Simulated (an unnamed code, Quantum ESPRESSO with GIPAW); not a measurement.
## RbSrCO3F: from the crystal structure to its NMR spectrum

The task is to compute the NMR parameters of RbSrCO3F site by site.

Calculated with Quantum ESPRESSO with GIPAW 8.0dev (patched build); DFT, PBEsol, plane-wave PAW (pslibrary 1.0.0 recipes), scalar-relativistic, GIPAW; a patched development version of the program.

This is a report of a sequence of runs, with most program output left out.

**1. The structure**

Symmetry: P-6m2, No. 187, hexagonal system. The conventional cell has a = 5.300 Å, b = 5.300 Å, c = 4.790 Å, α = 90.00°, β = 90.00°, γ = 120.00°. Nearest to Sr lie 2 F at 2.40 Å and 6 O at 2.66 Å. Rb has 6 O at 2.97 Å and 3 F at 3.06 Å nearest. Nearest to F lie 2 Sr at 2.40 Å and 3 Rb at 3.06 Å. O has 1 C at 1.30 Å and 2 Sr at 2.66 Å and 2 Rb at 2.97 Å nearest. Nearest to C lie 3 O at 1.30 Å. Farther neighbours and most contacts between anions are not listed.

Coordinates:

```cif
data_structure
_symmetry_space_group_name_H-M 'P-6m2'
_symmetry_Int_Tables_number 187
_cell_length_a 5.3000
_cell_length_b 5.3000
_cell_length_c 4.7900
_cell_angle_alpha 90.000
_cell_angle_beta 90.000
_cell_angle_gamma 120.000
_cell_volume 116.52
loop_
_atom_site_label
_atom_site_type_symbol
_atom_site_symmetry_multiplicity
_atom_site_Wyckoff_symbol
_atom_site_fract_x
_atom_site_fract_y
_atom_site_fract_z
_atom_site_occupancy
Sr1 Sr 1 b 0.00000 0.00000 0.50000 1
Rb1 Rb 1 e 0.66667 0.33333 0.00000 1
F1 F 1 a 0.00000 0.00000 0.00000 1
O1 O 3 k 0.05079 0.52539 0.50000 1
C1 C 1 d 0.33333 0.66667 0.50000 1
```

The cell is an entry of the Crystallography Open Database; it need not be the form that is stable at ambient conditions.

A relaxation of the atoms beforehand (Quantum ESPRESSO with GIPAW) moved none by more than 0.003 Å.

**2. The SCF step**

First the ground state. The response equations take the occupied wavefunctions as exact, so conv_thr is set much tighter than for an energy. No empty states are asked for: the response is solved without them. The mesh has a spacing of 0.35 Å⁻¹ at most. The PAW files were made with ld1.x from the pslibrary 1.0.0 recipes, with GIPAW reconstruction switched on (the recipe of F slightly mended, as the packaged one fails to give a sound file).

Contents of run_scf.py:

```python
from ase import Atoms
from ase.calculators.espresso import Espresso, EspressoProfile

atoms = Atoms(
    ['Sr', 'Rb', 'F', 'O', 'O', 'O', 'C'],
    cell=[
        [5.30000000, 0.00000000, 0.00000000],
        [-2.65000000, 4.58993464, 0.00000000],
        [0.00000000, 0.00000000, 4.79000000],
    ],
    scaled_positions=[
        [0.33333333, 0.66666667, 0.50000000],
        [0.00000000, 0.00000000, 0.00000000],
        [0.33333333, 0.66666667, 0.00000000],
        [0.38412047, 0.19206024, 0.50000000],
        [0.80793976, 0.19206024, 0.50000000],
        [0.80793976, 0.61587953, 0.50000000],
        [0.66666667, 0.33333333, 0.50000000],
    ],
    pbc=True,
)
atoms.calc = Espresso(
    profile=EspressoProfile(command='mpirun -np 4 pw.x -nk 4', pseudo_dir='./'),
    pseudopotentials={
        'Sr': 'Sr.pbesol-spn-kjpaw_psl.1.0.0-gipaw.UPF',
        'Rb': 'Rb.pbesol-spn-kjpaw_psl.1.0.0-gipaw.UPF',
        'F': 'F.pbesol-n-kjpaw_psl.1.0.0-gipaw.UPF',
        'O': 'O.pbesol-n-kjpaw_psl.1.0.0-gipaw.UPF',
        'C': 'C.pbesol-n-kjpaw_psl.1.0.0-gipaw.UPF',
    },
    input_data={
        'control': {'calculation': 'scf', 'prefix': 'x', 'outdir': './tmp/'},
        'system': {'ecutwfc': 55, 'ecutrho': 330, 'nbnd': 24},
        'electrons': {'conv_thr': 1.0e-10, 'mixing_beta': 0.7, 'electron_maxstep': 100},
    },
    kpts=(4, 4, 4),
    koffset=(0, 0, 0),
)
print('energy', atoms.get_potential_energy(), 'eV')
```

ASE writes espresso.pwi from it and starts pw.x, whose log goes to espresso.pwo.

Contents of espresso.pwi:

```
&CONTROL
   calculation      = 'scf'
   outdir           = './tmp/'
   prefix           = 'x'
   pseudo_dir       = './'
/
&SYSTEM
   nbnd             = 24
   ecutwfc          = 55
   ecutrho          = 330
   ntyp             = 5
   nat              = 7
   ibrav            = 0
/
&ELECTRONS
   electron_maxstep = 100
   conv_thr         = 1e-10
   mixing_beta      = 0.7
/
&IONS
/
&CELL
/
&FCP
/
&RISM
/
ATOMIC_SPECIES
Sr 87.62 Sr.pbesol-spn-kjpaw_psl.1.0.0-gipaw.UPF
Rb 85.4678 Rb.pbesol-spn-kjpaw_psl.1.0.0-gipaw.UPF
F 18.998403163 F.pbesol-n-kjpaw_psl.1.0.0-gipaw.UPF
O 15.999 O.pbesol-n-kjpaw_psl.1.0.0-gipaw.UPF
C 12.011 C.pbesol-n-kjpaw_psl.1.0.0-gipaw.UPF

K_POINTS automatic
4 4 4  0 0 0

CELL_PARAMETERS angstrom
5.30000000000000 0.00000000000000 0.00000000000000
-2.65000000000000 4.58993464000000 0.00000000000000
0.00000000000000 0.00000000000000 4.79000000000000

ATOMIC_POSITIONS angstrom
Sr -0.0000000265 3.0599564420 2.3950000000  
Rb 0.0000000000 0.0000000000 0.0000000000  
F -0.0000000265 3.0599564420 0.0000000000  
O 1.5268788550 0.8815439485 2.3950000000  
O 3.7731210920 0.8815439485 2.3950000000  
O 2.6499999735 2.8268467888 2.3950000000  
C 2.6500000265 1.5299781980 2.3950000000
```

Command:

```console
$ python run_scf.py
```

It converged in 22 cycles to an estimated accuracy of 9e-12 Ry, on 12 irreducible k-points.

**3. Magnetic response**

The job finds the current that a weak uniform field induces (applied as a long wave, q_gipaw) and the field that this current makes at each nucleus. On atoms with p or d valence electrons much of the paramagnetic part arises close to the nucleus, where the PAW partial waves rebuild the true states. pawproj makes the reconstruction use the PAW data sets' own projectors.

Contents of nmr.in:

```
&inputgipaw
  job = 'nmr'
  prefix = 'x'
  tmp_dir = './tmp/'
  restart_mode = 'from_scratch'
  verbosity = 'low'
  q_gipaw = 0.01
  spline_ps = .true.
  conv_threshold = 1.0d-11
  use_nmr_macroscopic_shape = .false.
  pawproj(1) = .true.
  pawproj(2) = .true.
  pawproj(3) = .true.
  pawproj(4) = .true.
  pawproj(5) = .true.
/
```

Command:

```console
$ mpirun -np 4 gipaw.x -in nmr.in > nmr.out
```

The f-sum rule is met to 0.0081 of 48.9 (0.02 %). Converged shieldings require that this miss be small, but a small miss does not prove them. gipaw.x warns that with these symmetry operations the susceptibility and the shape term are unreliable; the other terms are not touched.

From the symmetric part of each tensor, with principal values σ11 ≤ σ22 ≤ σ33: σ_iso is their mean, the span is σ33 − σ11 and the skew 3(σ_iso − σ22)/span. (gipaw.x prints an anisotropy in another convention.)

```csv
site,atom no.,atoms in cell,σ_iso (ppm),span (ppm),skew
Sr,1,1,2896,154,1.00
Rb,2,1,3130,59,1.00
F,3,1,207.8,238.6,1.00
O,4,3,39.6,229.0,0.50
C,7,1,-12.3,72.1,1.00
```

The macroscopic shape term is switched off. For a spherical sample the valence susceptibility of this run would add about 7 ppm to every site, a rough estimate, since the susceptibility converges slowly and lacks part of the PAW terms, above all in hexagonal and trigonal cells. Differences within the crystal don't depend on it, but shieldings of different compounds can't be compared to better than a few ppm without it.

An axis of order three or more runs through Sr, Rb, F and C, so two principal values coincide and the skew is ±1. In this run the largest span is that of F (site symmetry -6m2), with principal values 128.3, 128.3 and 366.9 ppm. On O the middle shielded direction lies along its short bond to C.

How the isotropic values are made up (ppm). The core part is that of the free atom's core; bare is the current of the smooth valence states; the last two are what the PAW spheres add to the diamagnetic and the paramagnetic current:

```
site    core   bare  reconstruction, dia  reconstruction, para
  Sr  3439.7  104.5                -26.2                -622.0
  Rb  3326.8  110.0                -16.0                -291.1
   F   305.8   74.3                 43.0                -215.3
   O   270.5    7.5                 17.6                -256.1
   C   200.0  -87.4                  4.3                -129.3
```

**4. Field gradients**

17O, 87Rb and 87Sr have a quadrupole moment, which couples to the field gradient and broadens the lines. The gradient is a property of the ground-state density and needs no response; it is taken from a second code that counts the whole PAW charge. C_Q = eQV_zz/h, with Q = -0.02558 barn for 17O, 0.1335 barn for 87Rb, 0.305 barn for 87Sr.

This step: DFT, PBEsol, plane-wave PAW, default files (PAW set soft_2), scalar-relativistic, field gradients (unnamed code), on the same atoms.

Contents of input.yaml:

```yaml
crystal:
  lattice:
    - [5.3, 0.0, 0.0]
    - [-2.65, 4.5899346401, 0.0]
    - [0.0, 0.0, 4.79]
  atoms:
    - { symbol: Sr, position: [0.33333333, 0.66666667, 0.5] }
    - { symbol: Rb, position: [0.0, 0.0, 0.0] }
    - { symbol: F, position: [0.33333333, 0.66666667, 0.0] }
    - { symbol: O, position: [0.384120473, 0.1920602415, 0.5] }
    - { symbol: O, position: [0.8079397585, 0.1920602415, 0.5] }
    - { symbol: O, position: [0.8079397585, 0.615879527, 0.5] }
    - { symbol: C, position: [0.66666667, 0.33333333, 0.5] }
kpoints:
  mp_grid: { grid: [4, 4, 4] }
scf:
  occupations: { method: fixed }
hamiltonian:
  xc: pbesol
  pseudopotentials: { kind: paw, frozen_core: stored }
output:
  forces: false
  stress: false
  efg: { quadrupole_moments_barn: { Sr: 0.305, Rb: 0.1335, O: -0.02558 } }
```

Command:

```console
$ dft run input.yaml --threads 4 --pin off --max-ram 8192MiB --backend cpu --events-out ev --progress --plain --runs-dir out
```

It took 1.2 s on 4 threads; peak memory 0.36 GiB; 4 s of CPU time.

Among nuclei of half-integer spin the second-order effect is largest for 87Sr on Sr (spin 9/2, C_Q -11.78 MHz): at 9.4 T it moves the centre of gravity of the MAS line by -637 ppm from δ_iso, and by a quarter of that at twice the field, by δ_Q = −(3/40)(C_Q/ν0)²(1 + η²/3)[I(I+1) − 3/4]/[I²(2I−1)²] × 10⁶ ppm with ν0 = 17.4 MHz.

**5. Sites, surroundings and shifts**

A shielding is counted from the bare nucleus and a shift from a reference compound, with the opposite sign. A fitted line does better than one reference, as its slope takes up part of the functional's error.

Shifts follow from reference lines fitted to measured solids with this functional and these files. 19F: δ = (90.6 − σ) / 1.258, zero at CFCl3, fitted to 14 measured values, from BaF2, BaLiF3, CdF2, InF3, K3YF6, KF, LiF, MgF2 and NaF and others, with a scatter of 7.1 ppm r.m.s. (CaF2, LaF3 and ScF3 fall off this line, as semilocal functionals put their cations' empty d or f shells too low, and are left out), on σ without the shape term; 13C: δ = (162.2 − σ), zero at TMS, fitted to 6 measured values, from C, KHCO3, Li2CO3, MgCO3, Na2CO3 and SiC, with a scatter of 0.77 ppm r.m.s., on σ without the shape term. Kinds of site that fitted badly were split off after the misses were seen, so the scatter is that of the points kept.

Covalently bonded atoms count as neighbours within 1.18 times the sum of their radii. Otherwise a cation's neighbours lie within 1.2 times its shortest bond (1.3 for large cations, each anion's radius taken off where they differ), and an anion's are the cations that count it.

| site | atom no. | atoms in cell | surroundings | bonds (Å) | δ_iso (ppm) | C_Q (MHz) | η_Q |
| --- | --- | --- | --- | --- | --- | --- | --- |
| Sr | 1 | 1 | SrF2O6 | 2.40 to 2.66 | - | -11.78 | 0.00 |
| Rb | 2 | 1 | RbF3O6 | 2.97 to 3.06 | - | -13.91 | 0.00 |
| F | 3 | 1 | bound to Sr2Rb3 | 2.40 to 3.06 | -93.3 | - | - |
| O | 4 | 3 | bound to CSr2Rb2 | 1.30 to 2.97 | - | -6.76 | 0.90 |
| C | 7 | 1 | CO3 | 1.297 | 174.5 | - | - |

Simulated spectrum: 19F MAS at 60 kHz, 16.4 T (657.3 MHz), lines broadened by 2 ppm; rigid lattice, with dipolar and J couplings left out. Its lines over 1.5 % of the strongest:

```
δ (ppm)  area
   -2.0  0.17
  -93.3  1.00
 -184.6  0.11
 -275.8  0.04
```

Spinning sidebands lie 91.3 ppm apart.

Simulated spectrum, 13C MAS at 12.5 kHz, 7.05 T (75.5 MHz), lines broadened by 0.8 ppm; rigid lattice, with dipolar and J couplings left out: a single narrow line at 174.5 ppm.

**6. What the settings change**

Each row names what was changed: another mesh tests the sampling of the zone; another functional shows how far the paramagnetic term hangs on the exchange-correlation form.

Changes of σ_iso (ppm) against the run above (PBEsol, cutoffs 55 and 330 Ry, mesh 4×4×4).

```csv
run,f-sum miss,Sr,Rb,F,O,C
mesh 5×5×5,0.0043,+0.2,+0.2,+0.2,+0.1,-0.0
LDA,0.0083,-32.1,-26.7,-12.5,-9.2,-5.6
```

The largest move is -32.1 ppm, on Sr, from LDA.

**7. Results**

```json
{
 "19F shift": "-93.3 ppm",
 "13C shift": "174.5 ppm",
 "17O shielding without shape term": "39.6 ppm",
 "17O size of C_Q": "6.76 MHz",
 "87Rb shielding without shape term": "3130 ppm",
 "87Rb size of C_Q": "13.91 MHz",
 "87Sr shielding without shape term": "2896 ppm",
 "87Sr size of C_Q": "11.78 MHz"
}
```

**Reading.** 19F has one site (bound to Sr2Rb3), with isotropic shift -93.3 ppm. 13C has one site (CO3), with isotropic shift 174.5 ppm. Going to mesh 5×5×5 changes no isotropic shielding by more than 0.18 ppm, so the main run is converged in that respect. A higher cutoff was not carried through on these files. The largest change with the functional is 32.1 ppm in absolute shielding; part of that drops out once each functional has its own reference line. The scalar-relativistic files are used with non-relativistic response operators, which weighs most on the heavy atoms' own shieldings. In PBE checks against another PAW code, field gradients made this way came out (cores as stored) 4 to 9 % larger on O (three silicas and corundum) and 6 % smaller on Al (corundum alone). This build of gipaw.x prints that it is not audited and that its numbers are no references by themselves. It also reports spline_ps as false although the input sets it; why was not traced. The field gradients use PAW files made for PBE. Without spin-orbit coupling, gradients at and beside the heavy atoms are unsure.

[Logs are printed without paths, hosts, clocks, repeated set-up lines and the standing remarks that a program may print on its own settings, such as how far it seeks lower states.]

[Hosts, paths, dates, database ids (printed as entryN), source tags and the programs' standing remarks are cut or masked in the printed files.]

[Where no reference line passes its bar on scatter, no shift is given, so a measured shift of this compound may stand uncompared.]
